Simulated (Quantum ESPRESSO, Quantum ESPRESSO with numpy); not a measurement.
## ZnO (zincite): polar coupling, polarons and model mobilities

Aim: how strongly do carriers in ZnO (zincite) couple to the lattice, and what mobility can be expected? The cell was relaxed beforehand at this level; its volume lies 0.9 % under that of the starting entry.

Main program and level: Quantum ESPRESSO 7.5; DFT PBEsol, scalar-relativistic, plane waves, GBRV ultrasoft pseudopotentials.

Experimental background.

For ZnO, wurtzite (bulk crystal), “Effect of Strain and Surface Proximity on the Acceptor Grouping in ZnO” (2023, pmc:10652265) quotes earlier work: band gap (experimental band gap quoted from earlier work) about 3.38 eV [literature gap quoted in the computational methods as the target for the +U parameters …].

**1. The starting structure**

It takes space group P6_3mc (No. 186, hexagonal). The conventional cell has a = 3.231 Å, b = 3.231 Å, c = 5.216 Å, α = 90.00°, β = 90.00°, γ = 120.00°. Nearest to Zn lie 4 O at 1.97 to 1.98 Å. O has 4 Zn at 1.97 to 1.98 Å nearest. Farther neighbours and most contacts between anions are not listed.

Coordinates:

```cif
data_structure
_symmetry_space_group_name_H-M 'P 1'
_symmetry_Int_Tables_number 1
_cell_length_a 3.2308
_cell_length_b 3.2308
_cell_length_c 5.2160
_cell_angle_alpha 90.000
_cell_angle_beta 90.000
_cell_angle_gamma 120.000
_cell_volume 47.15
loop_
_atom_site_label
_atom_site_type_symbol
_atom_site_fract_x
_atom_site_fract_y
_atom_site_fract_z
_atom_site_occupancy
Zn1 Zn 0.33333 0.66667 0.50005 1
Zn2 Zn 0.66667 0.33333 0.00005 1
O3 O 0.66667 0.33333 0.37896 1
O4 O 0.33333 0.66667 0.87896 1
```

**2. Ground state**

The self-consistent density of the unstrained cell, on which its band runs build.

Contents of scf.in:

```
 &control
    calculation='scf',
    prefix='x',
    outdir='./tmp',
    pseudo_dir='./pseudo',
    tprnfor=.true.,
    tstress=.true.,
 /
 &system
    ibrav=0,
    nat=4,
    ntyp=2,
    ecutwfc=45.0,
    ecutrho=270.0,
    occupations='fixed',
    nbnd=28,
 /
 &electrons
    conv_thr=1.0d-12,
    mixing_beta=0.7,
    electron_maxstep=100,
 /
ATOMIC_SPECIES
 Zn     65.3800  Zn.upf
 O      15.9990  O.upf
CELL_PARAMETERS angstrom
     3.230825078    0.000000000    0.000000000
    -1.615412539    2.797976593    0.000000000
     0.000000000    0.000000000    5.215962323
ATOMIC_POSITIONS crystal
 Zn     0.333333333   0.666666667   0.500050309
 Zn     0.666666667   0.333333333   0.000050309
 O      0.666666667   0.333333333   0.378959691
 O      0.333333333   0.666666667   0.878959691
K_POINTS automatic
 9 9 6 0 0 0
```

Launch:

```sh
$ OMP_NUM_THREADS=1 mpirun -n 4 pw.x -nk 4 -in scf.in > scf.out
```

The program printed:

```text
Program PWSCF v.7.5

     This program is part of the open-source Quantum ESPRESSO suite
     for quantum simulation of materials; please cite
         "P. Giannozzi et al., J. Phys.:Condens. Matter 21 395502 (2009);
         "P. Giannozzi et al., J. Phys.:Condens. Matter 29 465901 (2017);
         "P. Giannozzi et al., J. Chem. Phys. 152 154105 (2020);
     in publications or presentations arising from this work. More details at

     Message from routine setup:
[...]
SCF correction compared to forces is large: reduce conv_thr to get better values

     Computing stress (Cartesian axis) and pressure

          total   stress  (Ry/bohr**3)                   (kbar)     P=        0.30
   0.00000258   0.00000000   0.00000000            0.38        0.00        0.00
   0.00000000   0.00000258   0.00000000            0.00        0.38        0.00
   0.00000000   0.00000000   0.00000100            0.00        0.00        0.15

     Writing all to output data dir ./tmp/x.save/ :
     XML data file, charge density, pseudopotentials, collected wavefunctions

   JOB DONE.
[key lines of the parts left out:]
!    total energy              =    -987.07323790 Ry
convergence has been achieved in  13 iterations
```

The job ended after 13 s (4 MPI ranks of Arm Neoverse V2, shared host; peak memory 0.08 GiB; 52 s of CPU time).

This step gave:

```yaml
free_energy: -13429.8156 eV
energy_per_atom: -3357.4539 eV
volume_per_atom: 11.79 Å³
pressure: 0.03033 GPa
gap_on_the_ground_state_mesh: 0.7216 eV
```

At this level the gap is 0.72 eV on the k-mesh of the self-consistent run, which can miss the band edges.

**3. Effective masses**

The curvature is taken from levels at small steps around each extremum, in 13 directions and at two step lengths.

Contents of bands.in:

```
 &control
  verbosity = 'high'
    calculation='bands',
    prefix='x',
    outdir='./tmp',
    pseudo_dir='./pseudo',
 /
 &system
  nbnd = 36
    ibrav=0,
    nat=4,
    ntyp=2,
    ecutwfc=45.0,
    ecutrho=270.0,
    occupations='fixed',
 /
 &electrons
  diago_full_acc = .true.
  diago_thr_init = 1.0d-9
    conv_thr=1.0d-12,
    mixing_beta=0.7,
    electron_maxstep=100,
 /
ATOMIC_SPECIES
 Zn     65.3800  Zn.upf
 O      15.9990  O.upf
CELL_PARAMETERS angstrom
     3.230825078    0.000000000    0.000000000
    -1.615412539    2.797976593    0.000000000
     0.000000000    0.000000000    5.215962323
ATOMIC_POSITIONS crystal
 Zn     0.333333333   0.666666667   0.500050309
 Zn     0.666666667   0.333333333   0.000050309
 O      0.666666667   0.333333333   0.378959691
 O      0.333333333   0.666666667   0.878959691
K_POINTS crystal
 106
   0.000000000  0.000000000  0.000000000 1
   0.004113614 -0.002056807  0.000000000 1
   0.000000000  0.003562494  0.000000000 1
   0.000000000  0.000000000  0.006641169 1
   0.002908765  0.001064682  0.000000000 1
   0.002908765 -0.003973446  0.000000000 1
   0.002908765 -0.001454382  0.004696016 1
   0.002908765 -0.001454382 -0.004696016 1
      [... 98 more points cut here ...]
```

Launch:

```sh
$ OMP_NUM_THREADS=1 mpirun -n 4 pw.x -nk 4 -in bands.in > bands.out
```

The program printed:

```text
[banner, memory and clock lines left out]
Program PWSCF v.7.5

     Atomic positions and unit cell read from directory:
     ./tmp/x.save/

     Message from routine setup:
     using ibrav=0 with symmetry is DISCOURAGED, use correct ibrav instead

     G-vector sticks info

     bravais-lattice index     =            0
     lattice parameter (alat)  =       6.1054  a.u.
     unit-cell volume          =     318.1915 (a.u.)^3
     number of atoms/cell      =            4
     number of atomic types    =            2
     number of electrons       =        52.00
[...]
22.9681  22.9694  25.2317  26.9348

          k = 0.0000 0.0000 0.0041 (  1653 PWs)   bands (ev):

  -114.2927-114.2924 -68.6528 -68.6501 -68.6477 -68.6477 -68.6474 -68.6474
[...]
22.9689  22.9689  25.2324  26.9370

     [... levels at further points cut ...]
          k = 0.0089-0.0089-0.0089 (  1650 PWs)   bands (ev):

  -114.2927-114.2924 -68.6528 -68.6500 -68.6477 -68.6477 -68.6474 -68.6474
[...]
4.2551   4.2553   4.4721   4.4725   4.7522   8.0041   8.0071   8.7169
     8.8068   8.8199   9.5675  14.0099  16.9318  21.6751  21.6937  22.7198
    22.9569  22.9696  25.2367  26.9234

     XML data file, pseudopotentials, collected wavefunctions
```

It took 13 s on 4 MPI ranks; peak memory 0.08 GiB.

This step gave:

```yaml
gap: 0.7216 eV
least_direct_gap_at_the_extrema: 0.7216 eV
```

Principal masses from central differences at 0.008 and 0.03 1/Å; none where several bands meet, where no mass tensor could be fitted or where the gap at the point is too small for a parabola; 0.04 and 0.08 1/Å away from Γ, extrapolated to zero step, since the plane-wave count jumps with k. Band extrema:

```csv
band,point,k1,k2,k3,valleys in the zone,degeneracy,E - E_VBM (eV),direct gap there (eV),m1 (m_e),m2 (m_e),m3 (m_e),DOS mass of one valley (m_e),conductivity mass (m_e),non-parabolicity (1/eV)
conduction,Γ,0,0,0,1,1,0.7216,0.7216,0.134,0.134,0.137,0.135,0.135,-
valence,Γ,0,0,0,1,2,0,0.7216,-,-,-,-,-,-
```

The refined gap is 0.722 eV, within a few meV of the value on the ground-state mesh.

**4. Zone-centre phonons and dielectric response**

Polar scattering is set by the two dielectric constants and the longitudinal optical modes, which linear response at the zone centre gives.

Contents of ph.in:

```
phonons
 &inputph
    prefix='x',
    outdir='./tmp',
    fildyn='g.dyn',
    tr2_ph=1.0d-16,
    epsil=.true.,
 /
0.000000000 0.000000000 0.000000000
```

scf.in is that of step 2.

Launch:

```sh
$ OMP_NUM_THREADS=1 mpirun -n 4 ph.x -nk 4 -in ph.in > ph.out
```

The program printed:

```text
[banner, memory and clock lines left out]
Program PHONON v.7.5

     ./tmp/x.save/

     IMPORTANT: XC functional enforced from input :
     Exchange-correlation= PBESOL
                           (   1   4  10   8   0   0   0)
     Any further DFT definition will be discarded
     Please, verify this is what you really want

     G-vector sticks info

     Check: negative core charge=   -0.000003
     Reading collected, re-writing distributed wavefunctions in ./tmp/

     Number and degeneracy of irreps per q-point
       N         xq(1)         xq(2)         xq(3)   N irreps
[...]
**************************************************************************

     Mode symmetry, C_6v (6mm)  point group:

     freq (   1-   2) =          7.3  [cm-1]   --> E_1             I+R
     freq (   3-   3) =          8.8  [cm-1]   --> A_1             I+R
     freq (   4-   5) =         87.7  [cm-1]   --> E_2             R
     freq (   6-   6) =        252.7  [cm-1]   --> B_1
     freq (   7-   7) =        373.7  [cm-1]   --> A_1             I+R
     freq (   8-   9) =        393.2  [cm-1]   --> E_1             I+R
     freq (  10-  11) =        425.4  [cm-1]   --> E_2             R
     freq (  12-  12) =        535.0  [cm-1]   --> B_1
```

Run time: 11 min. Hardware: 4 MPI ranks; peak memory 0.18 GiB.

ε∞:

```
5.82 0.00 0.00
0.00 5.82 0.00
0.00 0.00 5.61
```

Born charge (rows field, columns displacement), before the sum rule (e), principal values of the symmetric part by kind of site:

```
atom  atoms with these values    low  middle   high   mean
 Zn1                        2   2.12    2.12   2.17   2.14
  O3                        2  -2.18   -2.14  -2.14  -2.15
```

In full for Zn1:

```
2.12 0.00 0.00
0.00 2.12 0.00
0.00 0.00 2.17
```

Normalised displacements of the dynamical-matrix file; no sum rule. Modes at Γ, with each element's share of the kinetic energy:

| mode | frequency (cm⁻¹) | symmetry | Zn % | O % |
| --- | --- | --- | --- | --- |
| 1 | 7.3 | E_1 I+R | 80 | 20 |
| 2 | 7.3 | E_1 I+R | 80 | 20 |
| 3 | 8.8 | A_1 I+R | 80 | 20 |
| 4 | 87.7 | E_2 R | 85 | 15 |
| 5 | 87.7 | E_2 R | 85 | 15 |
| 6 | 252.7 | B_1 | 98 | 2 |
| 7 | 373.7 | A_1 I+R | 20 | 80 |
| 8 | 393.2 | E_1 I+R | 20 | 80 |
| 9 | 393.2 | E_1 I+R | 20 | 80 |
| 10 | 425.4 | E_2 R | 15 | 85 |
| 11 | 425.4 | E_2 R | 15 | 85 |
| 12 | 535.0 | B_1 | 2 | 98 |

Displacements in mode 4 (87.7 cm⁻¹), the largest set to 1:
```
Zn1  0.00 -1.00  0.00
Zn2  0.00  1.00  0.00
O3   0.00 -0.83  0.00
O4   0.00  0.83  0.00
```

Displacements in mode 10 (425.4 cm⁻¹), the largest set to 1:
```
Zn1  0.00  0.20  0.00
Zn2  0.00 -0.20  0.00
O3   0.00 -1.00  0.00
O4   0.00  1.00  0.00
```

The three lowest modes stand at up to 9 cm⁻¹ in size, where pure translations would give zero.

**5. Modes, infrared intensities and the static constant**

The dynamical matrix is diagonalised with the sum rule, and the modes' dipoles give the ionic part of the static constant.

Contents of dynmat.in:

```
 &input
    fildyn='g.dyn',
    asr='simple',
    fileig='dynmat.eig',
    lperm=.true.,
 /
```

Launch:

```sh
$ dynmat.x -in dynmat.in > dynmat.out
```

The program printed:

```text
[banner, memory and clock lines left out]
Program DYNMAT v.7.5

     Reading Dynamical Matrix from file g.dyn
     ...Force constants read
     ...epsilon and Z* read
     A direction for q was not specified:TO-LO splitting will be absent

     Polarizability (A^3 units)
     multiply by 0.387167 for Clausius-Mossotti correction
        18.075010   -0.000000    0.000000
         0.000000   18.075010    0.000000
        -0.000000    0.000000   17.302524

     IR activities are in (D/A)^2/amu units

# mode   [cm-1]    [THz]      IR
    1     -0.00   -0.0000    0.0000
[...]
freq (    8) =      11.782069 [THz] =     393.007529 [cm-1]
[...]
freq (    9) =      11.782069 [THz] =     393.007529 [cm-1]
[...]
freq (   10) =      12.748976 [THz] =     425.260057 [cm-1]
[...]
freq (   11) =      12.748976 [THz] =     425.260057 [cm-1]
[...]
freq (   12) =      16.034080 [THz] =     534.839351 [cm-1]
[...]
(  0.000000   0.000000     0.000000   0.000000    -0.705560   0.000000   )
 ( -0.000000   0.000000     0.000000   0.000000     0.705560   0.000000   )
 **************************************************************************
```

The job ended after 0.47 s (1 thread; peak memory 0.18 GiB).

Unit eigenvectors of the mass-weighted matrix after the sum rule; no LO-TO term. The modes at Γ (shares of kinetic energy by element, %):

```
mode  frequency (cm⁻¹)  symmetry  Zn %  O %
   1               0.0   E_1 I+R    80   20
   2               0.0   E_1 I+R    80   20
   3               0.0   A_1 I+R    80   20
   4              87.4     E_2 R    85   15
   5              87.4     E_2 R    85   15
   6             252.6       B_1    98    2
   7             373.5   A_1 I+R    20   80
   8             393.0   E_1 I+R    20   80
   9             393.0   E_1 I+R    20   80
  10             425.3     E_2 R    15   85
  11             425.3     E_2 R    15   85
  12             534.8       B_1     2   98
```

Each mode apart, no LO-TO term. Infrared lines, with heights relative to the strongest:

| position (cm⁻¹) | lines merged | label | IR intensity, relative |
| --- | --- | --- | --- |
| 87 | 2 | E_2 R | 0.0 |
| 253 | 1 | B_1 | 0.0 |
| 373 | 1 | A_1 I+R | 52 |
| 393 | 2 | E_1 I+R | 100 |
| 425 | 2 | E_2 R | 0.0 |
| 535 | 1 | B_1 | 0.0 |

ε₀ (ions relaxed, fixed cell):

```
10.59  0.00  0.00
 0.00 10.59  0.00
 0.00  0.00 11.12
```

The highest mode in this list at Γ, 534.8 cm⁻¹, is mostly motion of O (98 % of the kinetic energy). The infrared spectrum is led by the line at 393 cm⁻¹ (E_1 I+R), followed by 373 (A_1 I+R).

**6. Zone-centre modes with the field of longitudinal waves**

Contents of dynmat.in:

```
 &input
    fildyn='g.dyn',
    asr='simple',
    fileig='dynmat.eig',
    q(1)=1.0,
    q(2)=0.0,
    q(3)=0.0,
 /
```

Launch:

```sh
$ dynmat.x -in dynmat.in > dynmat.out
```

The program printed:

```text
[banner, memory and clock lines left out]
Program DYNMAT v.7.5

     Reading Dynamical Matrix from file g.dyn
     ...Force constants read
     ...epsilon and Z* read

     Polarizability (A^3 units)
     multiply by 0.387167 for Clausius-Mossotti correction
        18.075010   -0.000000    0.000000
         0.000000   18.075010    0.000000
        -0.000000    0.000000   17.302524

     IR activities are in (D/A)^2/amu units

# mode   [cm-1]    [THz]      IR
    1     -0.00   -0.0000    0.0000
    2     -0.00   -0.0000    0.0000
    3      0.00    0.0000    0.0000
[...]
freq (    8) =      11.782069 [THz] =     393.007529 [cm-1]
[...]
freq (    9) =      12.748976 [THz] =     425.260057 [cm-1]
[...]
freq (   10) =      12.748976 [THz] =     425.260057 [cm-1]
[...]
freq (   11) =      15.896037 [THz] =     530.234724 [cm-1]
[...]
freq (   12) =      16.034080 [THz] =     534.839351 [cm-1]
[...]
(  0.000000   0.000000    -0.000000   0.000000    -0.705560   0.000000   )
 (  0.000000   0.000000    -0.000000   0.000000     0.705560   0.000000   )
 **************************************************************************
```

It took 0.47 s on 1 thread; peak memory 0.18 GiB.

**7. Zone-centre modes with the field of longitudinal waves**

Contents of dynmat.in:

```
 &input
    fildyn='g.dyn',
    asr='simple',
    fileig='dynmat.eig',
    q(1)=0.0,
    q(2)=0.0,
    q(3)=1.0,
 /
```

Launch:

```sh
$ dynmat.x -in dynmat.in > dynmat.out
```

The program printed:

```text
[banner, memory and clock lines left out]
Program DYNMAT v.7.5

     Reading Dynamical Matrix from file g.dyn
     ...Force constants read
     ...epsilon and Z* read

     Polarizability (A^3 units)
     multiply by 0.387167 for Clausius-Mossotti correction
        18.075010   -0.000000    0.000000
         0.000000   18.075010    0.000000
        -0.000000    0.000000   17.302524

     IR activities are in (D/A)^2/amu units

# mode   [cm-1]    [THz]      IR
    1      0.00    0.0000    0.0000
    2      0.00    0.0000    0.0000
    3      0.00    0.0000    0.0000
[...]
freq (    8) =      11.782069 [THz] =     393.007529 [cm-1]
[...]
freq (    9) =      12.748976 [THz] =     425.260057 [cm-1]
[...]
freq (   10) =      12.748976 [THz] =     425.260057 [cm-1]
[...]
freq (   11) =      15.761437 [THz] =     525.744941 [cm-1]
[...]
freq (   12) =      16.034080 [THz] =     534.839351 [cm-1]
[...]
(  0.000000   0.000000     0.000000   0.000000    -0.705560   0.000000   )
 ( -0.000000   0.000000     0.000000   0.000000     0.705560   0.000000   )
 **************************************************************************
```

Run time: 0.47 s. Hardware: 1 thread; peak memory 0.18 GiB.

**8. Polaron and mobility models**

The masses and dielectric data now enter closed formulas: Feynman's polaron for polar coupling.

This step: DFT PBEsol, scalar-relativistic, plane waves, GBRV ultrasoft pseudopotentials (Quantum ESPRESSO with numpy post-processing).

Numbers from this step:

| Item | Value |
| --- | --- |
| electron hydrogenic level | 15.9 meV, effective-mass donor or acceptor, conductivity mass and static constant |
| electron bohr radius | 42.1 Å |
| Fröhlich estimate of the gap shift | -133.1 meV, zero-point, weak-coupling estimate |

Isotropic Froehlich model, one effective LO mode; binding, v, w, mass and radius near 0 K, while the mobility takes v and w at 300 K. Polarons, by row:

| carrier | Froehlich alpha | alpha hw (meV) | Feynman binding energy (meV) | v | w | model mass v²/w² (band masses) | radius (Å) | Hellwarth mobility at 300 K (cm²/Vs) |
| --- | --- | --- | --- | --- | --- | --- | --- | --- |
| electron | 0.43 | 28.1 | 28.4 | 2.99 | 2.89 | 1.07 | 81.1 | 766 |
| hole | 1.6 | 105 | 108 | 3.14 | 2.73 | 1.32 | 11 | 10.8 |

Polar modes alone. Table of electron mobility, Hellwarth polaron by temperature:

```
temperature (K)  electron mobility, Hellwarth polaron (cm²/Vs)
            100                                          50400
            150                                           5740
            200                                           2050
            300                                            766
            400                                            476
            500                                            357
            700                                            254
```

Polar modes alone. The hole mobility, Hellwarth polaron by temperature:

| temperature (K) | hole mobility, Hellwarth polaron (cm²/Vs) |
| --- | --- |
| 100 | 718 |
| 150 | 81.3 |
| 200 | 28.9 |
| 300 | 10.8 |
| 400 | 6.77 |
| 500 | 5.14 |
| 700 | 3.74 |

Formulas: α = (e²/4πε₀ħ)(1/ε∞ − 1/ε₀)√(m/2ħω) with the density-of-states mass of one valley; Feynman's variational v and w at temperature (Ōsaka), with Hellwarth's mobility on the conductivity mass; acoustic rate ∝ D² kT g(E)/C; Brooks–Herring impurities; elastic rates added at each energy, and the polar term solved with its in-scattering on Rode's ladder of energies E ± ħω; hydrogenic level 13.6 eV · m/ε₀² on the conductivity mass.

The models took:

| Property | Result |
| --- | --- |
| masses from | DFT PBEsol, scalar-relativistic, plane waves, GBRV ultrasoft pseudopotentials  |
| coupling from | DFT PBEsol, scalar-relativistic, plane waves, GBRV ultrasoft pseudopotentials  |
| ε∞ | 5.749  |
| ε static | 10.77  |
| LO energy | 65.46 meV, effective (Hellwarth-Biaggio B) |
| electron DOS mass | 0.135 m_e, one valley and band |
| electron conductivity mass | 0.135 m_e |
| electron valleys or bands | 1  |
| hole DOS mass | 1.88 m_e, one valley and band |
| hole conductivity mass | 1.98 m_e |
| hole valleys or bands | 2  |

**9. What came out**

```json
{
 "electron polaron": "α = 0.43, binding 28.4 meV, Hellwarth mobility (polar modes) 766 cm²/Vs at 300 K",
 "hole polaron": "α = 1.6, binding 108 meV, Hellwarth mobility (polar modes) 10.8 cm²/Vs at 300 K",
 "electron hydrogenic level": "15.9 meV, effective-mass donor or acceptor, conductivity mass and static constant",
 "electron bohr radius": "42.1 Å",
 "Fröhlich estimate of the gap shift": "-133.1 meV, zero-point, weak-coupling estimate"
}
```

**Reading.** The electron couples weakly to the polar modes (α under 1), and a band picture holds. The hole couples with intermediate strength, and forms a large polaron of raised mass. No relaxation-time mobility is given for the electron: no elastic constants were obtained for the acoustic part. No relaxation-time mobility is given for the hole: no elastic constants were obtained for the acoustic part. The continuum model cannot tell whether a carrier traps itself on a few atoms, as holes do in many halides and oxides. These are closed-form models on parabolic, isotropic bands, good for trends. They leave out intervalley, optical deformation and piezoelectric scattering, so where polar coupling is weak the mobilities can be several times too high, for holes up to ten times. Semilocal functionals usually give gaps that are too small, and light masses that are too light along with them.

Comparison with the measured values:

| quantity | measured | PBEsol GBRV ultrasoft, Quantum ESPRESSO |
| --- | --- | --- |
| band gap (least gap) (eV) | 3.38 | 0.72 (-2.66 eV) |

Measured values from pmc:10652265 (2023).

How well it matches: The band gap is off by -2.66 eV: a clear miss. Local and semilocal functionals usually give gaps below the measured ones. Zero-point and thermal motion shift the measured gap.

[Launcher and loader lines and one remark on files are left out of these logs.]

[Logs are printed without paths, hosts, clocks, repeated set-up lines and the standing remarks that a program may print on its own settings, such as how far it seeks lower states.]

[Hosts, paths, dates, database ids (printed as entryN), source tags and the programs' standing remarks are cut or masked in the printed files.]
